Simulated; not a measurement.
## YbH2 (Fm-3m): phonons and vibrational spectra

The structure is cubic, space group Fm-3m (No. 225). Conventional cell: a = 5.146 Å, b = 5.146 Å, c = 5.146 Å, α = 90.00°, β = 90.00°, γ = 90.00°. Nearest to Yb lie 8 H at 2.23 Å. Nearest to H lie 4 Yb at 2.23 Å. Farther neighbours are not listed.

```yaml
method: DFT PBEsol, scalar-relativistic, plane waves, PAW
program: unnamed code
settings_of_one_run: cutoff 420 eV, 16×16×16 k-mesh, 4×4×4 q-mesh, Methfessel-Paxton occupations, smearing width 0.2 eV
cost: 4 runs, 4.3 min in all on 8 threads of Intel Xeon Platinum 8488C (Sapphire Rapids), shared host (the runs of this entry)
notes: The program’s warnings: phonon interpolation lacks quadrupole term. With no gap, or one that is small against the smearing, the frequencies hang on the k mesh and the smearing, most of all near Kohn anomalies. The phonon runs are without spin polarisation, although Yb often carries a moment. The 4f shell is treated without a U, so valence and screening may be off. Spin-orbit coupling is left out, which can matter for the heavy elements here. These are harmonic frequencies at zero temperature: anharmonic shifts, linewidths and thermal expansion are left out.
space_group_after_relaxation_within_0p01_a: Fm-3m
volume_per_atom: 11.4 Å³
electronic_character: no gap on this mesh
highest_optical_mode_at_the_zone_centre_no_lo_to_term: 1080 cm⁻¹
lowest_optical_zone_centre_mode: 883 cm⁻¹
lowest_mode_on_the_q_mesh_acoustic_modes_at_gamma_apart: 53.0 cm⁻¹
highest_frequency_on_the_path_or_at_a_solved_wavevector: 1082 cm⁻¹
zero_point_energy_per_atom: 126 meV
heat_capacity_at_300_k: 11.8 J/(mol atoms K)
vibrational_entropy_at_300_k: 16.4 J/(mol atoms K)
debye_temperature_second_moment: 1472 K
imaginary_modes_on_the_4x4x4_q_mesh: none
```

The structure is a minimum as far as tested: no mode is imaginary at the 8 irreducible wavevectors of the 4×4×4 mesh, and the softest away from the acoustic zeros lies at 53 cm⁻¹. The optical modes at Γ span 883 to 1080 cm⁻¹.

[Logs are printed without paths, hosts, clocks, repeated set-up lines and the standing remarks that a program may print on its own settings, such as how far it seeks lower states.]

[Hosts, paths, dates, database ids (printed as entryN), source tags and the programs' standing remarks are cut or masked in the printed files.]
